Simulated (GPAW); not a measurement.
# Ta2O5 (Pmmm): the O K absorption edge

Aim: the dependence of the O K near-edge features of Ta2O5 (Pmmm) on volume.

Program: GPAW 26.7.0. Level of theory: X-ray absorption from dipole matrix elements to empty bands, plane-wave PAW PBE, without spin-orbit coupling. Results are calculated unless marked as measured.

This is a report of a sequence of runs, with most program output left out.

## (1) The starting structure

Symmetry: Pmmm, No. 47, orthorhombic system. Conventional cell: a = 3.677 Å, b = 3.897 Å, c = 6.217 Å, α = 90.00°, β = 90.00°, γ = 90.00°. Nearest to Ta lie 6 O at 1.84 to 1.98 Å. Nearest to Ta lie 6 O at 1.95 to 2.16 Å. O has 2 Ta at 1.95 Å nearest. Nearest to O lie 2 Ta at 1.84 Å. Nearest to O lie 2 Ta at 1.95 Å. O has 3 Ta at 1.98 to 2.16 Å nearest. Farther neighbours and most contacts between anions are not listed.

Structure file:

```
Ta O
1.0
     3.67700    0.00000    0.00000
     0.00000    3.89700    0.00000
     0.00000    0.00000    6.21700
Ta O
2 5
Direct
  0.00000 0.00000 0.00000
  0.50000 0.00000 0.50000
  0.00000 0.50000 0.00000
  0.50000 0.00000 0.00000
  0.50000 0.50000 0.50000
  0.00000 0.00000 0.68100
  0.00000 0.00000 0.31900
```

## (2) The field without a hole

The ground state comes first: it tells whether the system has a gap, which decides how the excited electron is treated.

File scf.py:

```python
import numpy as np
from ase import Atoms
from ase.parallel import parprint, paropen
from gpaw import GPAW, PW, FermiDirac, Mixer, MixerDif, setup_paths
from gpaw.test import gen
setup_paths.insert(0, '.')
gen('O', name='nch1s', xcname='PBE', corehole=(1, 0, 0), write_xml=True)
from gpaw.mpi import world
world.barrier()

atoms = Atoms('Ta2O5',
    cell=[[3.677, 0, 0],
     [0, 3.897, 0],
     [0, 0, 6.217]],
    scaled_positions=[[0, 0, 0],
     [0.5, 0, 0.5],
     [0, 0.5, 0],
     [0.5, 0, 0],
     [0.5, 0.5, 0.5],
     [0, 0, 0.681],
     [0, 0, 0.319]],
    pbc=True)
atoms.calc = calc = GPAW(legacy_gpaw=True, mode=PW(500, force_complex_dtype=True), xc='PBE', setups={3: 'nch1s'},
    kpts={'size': (7, 6, 4), 'gamma': True}, occupations=FermiDirac(0.05),
    charge=0, mixer=Mixer(0.1, 5, 50), maxiter=150,
    convergence={'density': 0.0001, 'eigenstates': 1e-6}, txt='scf.txt')
energy = atoms.get_potential_energy() + calc.get_reference_energy()
ef = calc.get_fermi_level()
out = dict(energy=energy, fermi=ef, forces=atoms.get_forces().tolist())
parprint(f'all-electron energy {energy:.4f} eV, Fermi level {ef:.4f} eV')
ev = np.array([[calc.get_eigenvalues(k, s) for k in range(len(calc.get_ibz_k_points()))] for s in range(calc.get_number_of_spins())])
out['homo'], out['lumo'], out['counts'] = ev[ev < ef].max(), ev[ev > ef].min(), sorted(set((ev < ef).sum((0, 2)).tolist()))
out['filled'] = (ev[:, 0] < ef).sum(1).tolist()
import json
with paropen('out.json', 'w') as f:
    json.dump(out, f)
```

The run is started by

```
> OMP_NUM_THREADS=1 mpirun -n 4 gpaw python scf.py
```

Wall time 20 s (4 MPI ranks of AMD EPYC 9R14 (Zen 4), shared host); peak memory 0.21 GiB.

The mesh shows a gap of only 0.28 eV, so the system is treated as a metal and the core electron is put at the Fermi level (neutral cell).

## (3) Supercell without a hole, the energy reference

The photon energy needs a difference of total energies, so the cell and mesh of the coming hole run are first run without a hole.

Changes to scf.py since step 2:

```diff
@@ -10,16 +10,23 @@
 
-atoms = Atoms('Ta2O5',
-    cell=[[3.677, 0, 0],
-     [0, 3.897, 0],
-     [0, 0, 6.217]],
+atoms = Atoms('Ta4O10',
+    cell=[[-3.677, 3.897, 0],
+     [-3.677, -3.897, 0],
+     [3.677, 0, 6.217]],
     scaled_positions=[[0, 0, 0],
-     [0.5, 0, 0.5],
-     [0, 0.5, 0],
-     [0.5, 0, 0],
+     [0.5, 0.5, 0],
+     [0, 0, 0.5],
      [0.5, 0.5, 0.5],
-     [0, 0, 0.681],
-     [0, 0, 0.319]],
+     [0.25, 0.75, 0],
+     [0.75, 0.25, 0],
+     [0.75, 0.75, 0],
+     [0.25, 0.25, 0],
+     [0.25, 0.75, 0.5],
+     [0.75, 0.25, 0.5],
+     [0.3405, 0.3405, 0.681],
+     [0.8405, 0.8405, 0.681],
+     [0.1595, 0.1595, 0.319],
+     [0.6595, 0.6595, 0.319]],
     pbc=True)
-atoms.calc = calc = GPAW(legacy_gpaw=True, mode=PW(500, force_complex_dtype=True), xc='PBE', setups={3: 'nch1s'},
-    kpts={'size': (7, 6, 4), 'gamma': True}, occupations=FermiDirac(0.05),
+atoms.calc = calc = GPAW(legacy_gpaw=True, mode=PW(500, force_complex_dtype=True), xc='PBE', setups={6: 'nch1s'},
+    kpts={'size': (4, 4, 4), 'gamma': True}, occupations=FermiDirac(0.1),
     charge=0, mixer=Mixer(0.1, 5, 50), maxiter=150,
```

It took 47 s on 4 MPI ranks; peak memory 0.37 GiB; 3.1 min of CPU time.

Reference energy: -1717220.122 eV with the cores included.

## (4) Spectrum with XCH, O atom 4

The holes are 5.4 Å apart. In GPAW the data set carries the hole's charge, so charge=0 means a charged cell and charge=-1 a neutral one. The excited electron is kept in the cell, where it fills the lowest empty states and screens the hole. After the field has converged, empty bands are computed with the density fixed and the dipole matrix elements are summed.

The absorber has 2 Ta at 1.84 Å (linear, site symmetry mmm).

File xas.py:

```python
import numpy as np
from ase import Atoms
from ase.parallel import parprint, paropen
from gpaw import GPAW, PW, FermiDirac, Mixer, MixerDif, setup_paths
from gpaw.test import gen
setup_paths.insert(0, '.')
gen('O', name='fch1s', xcname='PBE', corehole=(1, 0, 1), write_xml=True)
from gpaw.mpi import world
world.barrier()

atoms = Atoms('Ta4O10',
    cell=[[-3.677, 3.897, 0],
     [-3.677, -3.897, 0],
     [3.677, 0, 6.217]],
    scaled_positions=[[0, 0, 0],
     [0.5, 0.5, 0],
     [0, 0, 0.5],
     [0.5, 0.5, 0.5],
     [0.25, 0.75, 0],
     [0.75, 0.25, 0],
     [0.75, 0.75, 0],
     [0.25, 0.25, 0],
     [0.25, 0.75, 0.5],
     [0.75, 0.25, 0.5],
     [0.3405, 0.3405, 0.681],
     [0.8405, 0.8405, 0.681],
     [0.1595, 0.1595, 0.319],
     [0.6595, 0.6595, 0.319]],
    pbc=True)
atoms.calc = calc = GPAW(legacy_gpaw=True, mode=PW(500, force_complex_dtype=True), xc='PBE', setups={6: 'fch1s'},
    kpts={'size': (4, 4, 4), 'gamma': True}, occupations=FermiDirac(0.1),
    charge=-1, mixer=Mixer(0.1, 5, 50), maxiter=150,
    convergence={'density': 0.0001, 'eigenstates': 1e-6}, txt='scf.txt')
energy = atoms.get_potential_energy() + calc.get_reference_energy()
ef = calc.get_fermi_level()
out = dict(energy=energy, fermi=ef, forces=atoms.get_forces().tolist())
parprint(f'all-electron energy {energy:.4f} eV, Fermi level {ef:.4f} eV')
ev = np.array([[calc.get_eigenvalues(k, s) for k in range(len(calc.get_ibz_k_points()))] for s in range(calc.get_number_of_spins())])
out['homo'], out['lumo'], out['counts'] = ev[ev < ef].max(), ev[ev > ef].min(), sorted(set((ev < ef).sum((0, 2)).tolist()))
out['filled'] = (ev[:, 0] < ef).sum(1).tolist()

from ase.units import Ha
from gpaw.xas import dipole_matrix_elements
nb = int(calc.get_number_of_electrons() / 2) + 129
top, nb = nb, nb + 8 + nb // 12
nscf = calc.fixed_density(kpts={'size': (5, 5, 5), 'gamma': True}, nbands=nb,
    convergence={'bands': top, 'eigenstates': 5e-3}, maxiter=60, txt='nscf.txt')
cell = atoms.cell.array
ops = [cell.T @ U.T @ np.linalg.inv(cell.T) for U in nscf.wfs.kd.symmetry.op_scc]
E = np.arange(-6, 34, 0.1)
fwhm = np.interp(E, [4, 25], [0.9, 3.5])
Y, X, zero, highest = 0, 0, 1e9, 1e9
for spin in range(nscf.get_number_of_spins()):
    wfs = nscf.wfs
    mine = wfs.bd.get_slice()  # this rank's bands
    A = dipole_matrix_elements(wfs.setups[6])
    eps = np.zeros((wfs.kd.nibzkpts, nb))
    d = np.zeros((3, A.shape[1], wfs.kd.nibzkpts, nb), complex)
    for kpt in wfs.kpt_u:
        if kpt.s == spin and 6 in kpt.P_ani:
            eps[kpt.k, mine] = kpt.eps_n * Ha
            d[:, :, kpt.k, mine] = (kpt.weight * wfs.nspins / 2) ** 0.5 * np.inner(A, kpt.P_ani[6])
    world.sum(eps)
    world.sum(d)
    T = np.einsum('amkn,bmkn->abkn', d, d.conj()).real
    T = sum(np.einsum('ai,ijkn,bj->abkn', R, T, R) for R in ops) / len(ops)
    empty = eps > ef
    zero, highest = min(zero, eps[empty].min()), min(highest, eps[:, top - 1].min())
    lines = [(eps, T, empty)] if spin == 0 else lines + [(eps, T, empty)]
for eps, T, empty in lines:
    f = np.einsum('aakn->akn', T).reshape(3, -1)
    x = eps.ravel() - zero
    w = np.interp(x, E, fwhm) / 2.35482
    g = np.exp(-0.5 * ((E[:, None] - x) / w) ** 2) / (w * (2 * np.pi) ** 0.5)
    Y = Y + (f * empty.ravel()) @ g.T
    X = X + (f * ~empty.ravel()) @ g.T
out.update(E=E.round(2).tolist(), xas=Y.tolist(), xes=X.tolist(), zero=zero, valid=highest - zero, nk=len(eps), nb=nb)
for i in range(0, len(E), 10):
    parprint(f'{E[i]:7.2f}', *(f'{v:10.3e}' for v in Y[:, i]))
import json
with paropen('out.json', 'w') as f:
    json.dump(out, f)
```

The run is started by

```
> OMP_NUM_THREADS=1 mpirun -n 4 gpaw python xas.py
```

It took 2.1 min on 4 MPI ranks; peak memory 0.58 GiB; 8.5 min of CPU time.

The O K spectrum, O atom 4, excited-electron core hole (neutral cell) (energy from the lowest empty level; intensity scaled to a mean of 1 over the first 20 eV; polarised curves are means over the symmetry-equivalent atoms):

| E (eV) | isotropic | ε ∥ x | ε ∥ y | ε ∥ z |
| --- | --- | --- | --- | --- |
| -2.0 | 0.00 | 0.00 | 0.00 | 0.00 |
| -1.4 | 0.00 | 0.00 | 0.00 | 0.00 |
| -0.8 | 0.01 | 0.00 | 0.00 | 0.04 |
| -0.2 | 0.25 | 0.01 | 0.03 | 0.72 |
| 0.4 | 0.65 | 0.01 | 0.18 | 1.75 |
| 1.0 | 0.72 | 0.02 | 0.40 | 1.75 |
| 1.6 | 0.85 | 0.02 | 0.76 | 1.77 |
| 2.2 | 1.05 | 0.02 | 1.71 | 1.41 |
| 2.8 | 1.60 | 0.02 | 2.17 | 2.62 |
| 3.4 | 1.64 | 0.01 | 2.43 | 2.49 |
| 4.0 | 0.70 | 0.00 | 1.44 | 0.64 |
| 4.6 | 0.37 | 0.00 | 1.02 | 0.09 |
| 5.2 | 0.17 | 0.03 | 0.27 | 0.19 |
| 5.8 | 0.25 | 0.17 | 0.17 | 0.42 |
| 6.4 | 0.59 | 0.44 | 0.52 | 0.80 |
| 7.0 | 1.00 | 0.89 | 0.88 | 1.24 |
| 7.6 | 1.34 | 1.88 | 0.73 | 1.42 |
| 8.2 | 1.38 | 2.42 | 0.61 | 1.11 |
| 8.8 | 1.14 | 1.94 | 0.81 | 0.66 |
| 9.4 | 1.08 | 1.86 | 0.94 | 0.45 |
| 10.0 | 1.29 | 2.49 | 0.84 | 0.54 |
| 10.6 | 1.43 | 2.95 | 0.66 | 0.69 |
| 11.2 | 1.41 | 2.97 | 0.57 | 0.71 |
| 11.8 | 1.34 | 2.90 | 0.59 | 0.54 |
| 12.4 | 1.38 | 3.10 | 0.67 | 0.37 |
| 13.0 | 1.51 | 3.41 | 0.82 | 0.31 |
| 13.6 | 1.53 | 3.23 | 1.01 | 0.35 |
| 14.2 | 1.36 | 2.48 | 1.15 | 0.47 |
| 14.8 | 1.12 | 1.59 | 1.12 | 0.64 |
| 15.4 | 0.90 | 0.93 | 0.95 | 0.82 |
| 16.0 | 0.74 | 0.53 | 0.75 | 0.94 |
| 16.6 | 0.67 | 0.35 | 0.62 | 1.03 |
| 17.2 | 0.68 | 0.30 | 0.58 | 1.14 |
| 17.8 | 0.74 | 0.32 | 0.62 | 1.29 |
| 18.4 | 0.81 | 0.34 | 0.68 | 1.41 |
| 19.0 | 0.83 | 0.35 | 0.74 | 1.40 |
| 19.6 | 0.81 | 0.35 | 0.81 | 1.26 |
| 20.2 | 0.78 | 0.34 | 0.93 | 1.06 |
| 20.8 | 0.77 | 0.34 | 1.09 | 0.88 |
| 21.4 | 0.78 | 0.33 | 1.26 | 0.75 |
| 22.0 | 0.78 | 0.32 | 1.35 | 0.66 |
| 22.6 | 0.74 | 0.30 | 1.32 | 0.59 |
| 23.2 | 0.65 | 0.27 | 1.17 | 0.53 |
| 23.8 | 0.55 | 0.23 | 0.94 | 0.48 |
| 24.4 | 0.45 | 0.21 | 0.71 | 0.45 |
| 25.0 | 0.39 | 0.20 | 0.52 | 0.44 |
| 25.6 | 0.35 | 0.19 | 0.40 | 0.47 |
| 26.2 | 0.35 | 0.19 | 0.32 | 0.54 |
| 26.8 | 0.36 | 0.20 | 0.27 | 0.61 |
| 27.4 | 0.38 | 0.21 | 0.25 | 0.68 |
| 28.0 | 0.39 | 0.22 | 0.24 | 0.71 |
| 28.6 | 0.39 | 0.23 | 0.27 | 0.68 |
| 29.2 | 0.39 | 0.24 | 0.32 | 0.63 |
| 29.8 | 0.41 | 0.25 | 0.41 | 0.57 |
| 30.4 | 0.44 | 0.26 | 0.53 | 0.54 |
| 31.0 | 0.50 | 0.27 | 0.67 | 0.55 |
| 31.6 | 0.56 | 0.28 | 0.81 | 0.61 |

Main maxima below 24 eV (height): 3.1 eV (1.83), 8.0 eV (1.41), 10.8 eV (1.44), 13.4 eV (1.55) and 18.9 eV (0.83). A K edge sees empty p states; the first features are O p mixed into the empty d states of the Ta neighbours, and the broad ones above probably into the cations' higher empty bands.

The total-energy difference is 538.03 eV. One term is added: -8.91 eV, since the hole is spin-paired here and a spin-polarised one costs that much less in the free atom (computed apart). The photon energy is then 529.12 eV. The functional leaves an error of a few eV in such absolute values.

## (5) Supercell without a hole, the energy reference

The cell changes for the next run, so it gets a reference energy of its own.

The cell differs from the one that the last finished run ended in (a 5.358 → 5.249 Å, b 5.358 → 5.249 Å, c 7.223 → 7.076 Å).

Changes to scf.py since step 3:

```diff
@@ -11,5 +11,5 @@
 atoms = Atoms('Ta4O10',
-    cell=[[-3.677, 3.897, 0],
-     [-3.677, -3.897, 0],
-     [3.677, 0, 6.217]],
+    cell=[[-3.60193812, 3.81744707, 0],
+     [-3.60193812, -3.81744707, 0],
+     [3.60193812, 0, 6.09008684]],
     scaled_positions=[[0, 0, 0],
```

The run is started by

```
> OMP_NUM_THREADS=1 mpirun -n 4 gpaw python scf.py
```

The job ended after 45 s (4 MPI ranks; peak memory 0.38 GiB).

Reference energy: -1717218.840 eV with the cores included.

## (6) Spectrum with XCH, O atom 4

Shorter bonds are expected to push antibonding states and scattering resonances up, and longer ones down; the cell is scaled to test that.

Changed against the first core-hole run: volume scale from 1 to 0.94.

Changes to xas.py since step 4:

```diff
@@ -11,5 +11,5 @@
 atoms = Atoms('Ta4O10',
-    cell=[[-3.677, 3.897, 0],
-     [-3.677, -3.897, 0],
-     [3.677, 0, 6.217]],
+    cell=[[-3.60193812, 3.81744707, 0],
+     [-3.60193812, -3.81744707, 0],
+     [3.60193812, 0, 6.09008684]],
     scaled_positions=[[0, 0, 0],
@@ -43,3 +43,3 @@
 from gpaw.xas import dipole_matrix_elements
-nb = int(calc.get_number_of_electrons() / 2) + 129
+nb = int(calc.get_number_of_electrons() / 2) + 123
 top, nb = nb, nb + 8 + nb // 12
```

The run is started by

```
> OMP_NUM_THREADS=1 mpirun -n 4 gpaw python xas.py
```

Run time: 2.1 min. Hardware: 4 MPI ranks; peak memory 0.56 GiB.

```csv
E (eV),first run,this run
-2.0,0.00,0.00
-1.0,0.00,0.00
0.0,0.42,0.42
1.0,0.72,0.67
2.0,0.92,0.82
3.0,1.79,1.51
4.0,0.70,1.13
5.0,0.20,0.36
6.0,0.34,0.23
7.0,1.00,0.77
8.0,1.41,1.09
9.0,1.08,1.27
10.0,1.29,1.07
11.0,1.43,1.31
12.0,1.34,1.38
13.0,1.51,1.46
14.0,1.44,1.54
15.0,1.04,1.30
16.0,0.74,0.93
17.0,0.67,0.70
18.0,0.77,0.71
19.0,0.83,0.82
20.0,0.78,0.83
21.0,0.77,0.79
22.0,0.78,0.79
23.0,0.69,0.77
24.0,0.52,0.64
25.0,0.39,0.47
26.0,0.35,0.37
27.0,0.37,0.34
28.0,0.39,0.37
29.0,0.39,0.39
30.0,0.42,0.39
31.0,0.50,0.41
32.0,0.61,0.48
```

The scaled spectrum changes by 16 % r.m.s. A shift of +0.4 eV leaves 9 %. The highest intensity below 16 eV goes from 3.1 eV (1.83) to 3.4 eV (1.89).

The photon energy of the zero moves by +0.14 eV.

## (7) Supercell without a hole, the energy reference

The cell differs from the one that the last finished run ended in (a 5.249 → 5.304 Å, b 5.249 → 5.304 Å, c 7.076 → 7.150 Å).

Changes to scf.py since step 5:

```diff
@@ -11,5 +11,5 @@
 atoms = Atoms('Ta4O10',
-    cell=[[-3.60193812, 3.81744707, 0],
-     [-3.60193812, -3.81744707, 0],
-     [3.60193812, 0, 6.09008684]],
+    cell=[[-3.63985605, 3.85763367, 0],
+     [-3.63985605, -3.85763367, 0],
+     [3.63985605, 0, 6.15419773]],
     scaled_positions=[[0, 0, 0],
```

The run is started by

```
> OMP_NUM_THREADS=1 mpirun -n 4 gpaw python scf.py
```

Elapsed: 49 s, on 4 MPI ranks; peak memory 0.37 GiB; 3.2 min of CPU time.

Reference energy: -1717219.629 eV with the cores included.

## (8) Spectrum with XCH, O atom 4

Changed against the first core-hole run: volume scale from 1 to 0.97.

Changes to xas.py since step 6:

```diff
@@ -11,5 +11,5 @@
 atoms = Atoms('Ta4O10',
-    cell=[[-3.60193812, 3.81744707, 0],
-     [-3.60193812, -3.81744707, 0],
-     [3.60193812, 0, 6.09008684]],
+    cell=[[-3.63985605, 3.85763367, 0],
+     [-3.63985605, -3.85763367, 0],
+     [3.63985605, 0, 6.15419773]],
     scaled_positions=[[0, 0, 0],
@@ -43,3 +43,3 @@
 from gpaw.xas import dipole_matrix_elements
-nb = int(calc.get_number_of_electrons() / 2) + 123
+nb = int(calc.get_number_of_electrons() / 2) + 126
 top, nb = nb, nb + 8 + nb // 12
```

The run is started by

```
> OMP_NUM_THREADS=1 mpirun -n 4 gpaw python xas.py
```

The job ended after 2 min (4 MPI ranks; peak memory 0.57 GiB; 8.1 min of CPU time).

```csv
E (eV),first run,this run
-2.0,0.00,0.00
-1.0,0.00,0.00
0.0,0.42,0.41
1.0,0.72,0.69
2.0,0.92,0.86
3.0,1.79,1.68
4.0,0.70,0.87
5.0,0.20,0.28
6.0,0.34,0.27
7.0,1.00,0.87
8.0,1.41,1.28
9.0,1.08,1.19
10.0,1.29,1.15
11.0,1.43,1.40
12.0,1.34,1.37
13.0,1.51,1.48
14.0,1.44,1.51
15.0,1.04,1.18
16.0,0.74,0.82
17.0,0.67,0.67
18.0,0.77,0.74
19.0,0.83,0.83
20.0,0.78,0.81
21.0,0.77,0.78
22.0,0.78,0.79
23.0,0.69,0.73
24.0,0.52,0.57
25.0,0.39,0.42
26.0,0.35,0.35
27.0,0.37,0.35
28.0,0.39,0.38
29.0,0.39,0.39
30.0,0.42,0.40
31.0,0.50,0.44
32.0,0.61,0.54
```

The scaled spectrum changes by 8 % r.m.s. The highest intensity below 16 eV goes from 3.1 eV (1.83) to 3.3 eV (1.86).

The photon energy of the zero moves by +0.07 eV.

## (9) Reference energy of the supercell

The cell differs from the one that the last finished run ended in (a 5.304 → 5.411 Å, b 5.304 → 5.411 Å, c 7.150 → 7.294 Å).

Changes to scf.py since step 7:

```diff
@@ -11,5 +11,5 @@
 atoms = Atoms('Ta4O10',
-    cell=[[-3.63985605, 3.85763367, 0],
-     [-3.63985605, -3.85763367, 0],
-     [3.63985605, 0, 6.15419773]],
+    cell=[[-3.71340831, 3.93558667, 0],
+     [-3.71340831, -3.93558667, 0],
+     [3.71340831, 0, 6.27855846]],
     scaled_positions=[[0, 0, 0],
```

The run is started by

```
> OMP_NUM_THREADS=1 mpirun -n 4 gpaw python scf.py
```

The job ended after 47 s (4 MPI ranks; peak memory 0.37 GiB; 3.1 min of CPU time).

Reference energy: -1717220.326 eV with the cores included.

## (10) Spectrum with XCH, O atom 4

Changed against the first core-hole run: volume scale from 1 to 1.03.

Changes to xas.py since step 8:

```diff
@@ -11,5 +11,5 @@
 atoms = Atoms('Ta4O10',
-    cell=[[-3.63985605, 3.85763367, 0],
-     [-3.63985605, -3.85763367, 0],
-     [3.63985605, 0, 6.15419773]],
+    cell=[[-3.71340831, 3.93558667, 0],
+     [-3.71340831, -3.93558667, 0],
+     [3.71340831, 0, 6.27855846]],
     scaled_positions=[[0, 0, 0],
@@ -43,3 +43,3 @@
 from gpaw.xas import dipole_matrix_elements
-nb = int(calc.get_number_of_electrons() / 2) + 126
+nb = int(calc.get_number_of_electrons() / 2) + 132
 top, nb = nb, nb + 8 + nb // 12
```

The run is started by

```
> OMP_NUM_THREADS=1 mpirun -n 4 gpaw python xas.py
```

It took 2.3 min on 4 MPI ranks; peak memory 0.59 GiB.

```
E (eV)  first run  this run
  -2.0       0.00      0.00
  -1.0       0.00      0.00
   0.0       0.42      0.42
   1.0       0.72      0.75
   2.0       0.92      0.99
   3.0       1.79      1.81
   4.0       0.70      0.59
   5.0       0.20      0.16
   6.0       0.34      0.42
   7.0       1.00      1.19
   8.0       1.41      1.39
   9.0       1.08      1.07
  10.0       1.29      1.42
  11.0       1.43      1.42
  12.0       1.34      1.32
  13.0       1.51      1.55
  14.0       1.44      1.32
  15.0       1.04      0.93
  16.0       0.74      0.70
  17.0       0.67      0.68
  18.0       0.77      0.79
  19.0       0.83      0.82
  20.0       0.78      0.77
  21.0       0.77      0.78
  22.0       0.78      0.76
  23.0       0.69      0.64
  24.0       0.52      0.47
  25.0       0.39      0.37
  26.0       0.35      0.36
  27.0       0.37      0.38
  28.0       0.39      0.39
  29.0       0.39      0.40
  30.0       0.42      0.46
  31.0       0.50      0.56
  32.0       0.61      0.68
```

Against the first run the r.m.s. difference is 8 %. The highest intensity below 16 eV goes from 3.1 eV (1.83) to 3.0 eV (1.81).

The photon energy of the zero moves by -0.07 eV.

## (11) Supercell without a hole, the energy reference

The cell differs from the one that the last finished run ended in (a 5.411 → 5.463 Å, b 5.411 → 5.463 Å, c 7.294 → 7.365 Å).

Changes to scf.py since step 9:

```diff
@@ -11,5 +11,5 @@
 atoms = Atoms('Ta4O10',
-    cell=[[-3.71340831, 3.93558667, 0],
-     [-3.71340831, -3.93558667, 0],
-     [3.71340831, 0, 6.27855846]],
+    cell=[[-3.74911635, 3.97343117, 0],
+     [-3.74911635, -3.97343117, 0],
+     [3.74911635, 0, 6.33893292]],
     scaled_positions=[[0, 0, 0],
```

The run is started by

```
> OMP_NUM_THREADS=1 mpirun -n 4 gpaw python scf.py
```

Wall time 51 s (4 MPI ranks); peak memory 0.37 GiB; 3.4 min of CPU time.

Reference energy: -1717220.291 eV with the cores included.

(Part 1 of 2 ends here.)

[Logs are printed without paths, hosts, clocks, repeated set-up lines and the standing remarks that a program may print on its own settings, such as how far it seeks lower states.]

[Hosts, paths, dates, database ids (printed as entryN), source tags and the programs' standing remarks are cut or masked in the printed files.]

[Lists of maxima count a maximum above −3 eV only where it reaches 4 % of the highest in the window and stands out from its surroundings by 2 % of it (1.5 % where it reaches 55 %); shoulders and weaker maxima are passed over, and of the rest the first, up to two pre-edge ones and the few strongest are named.]
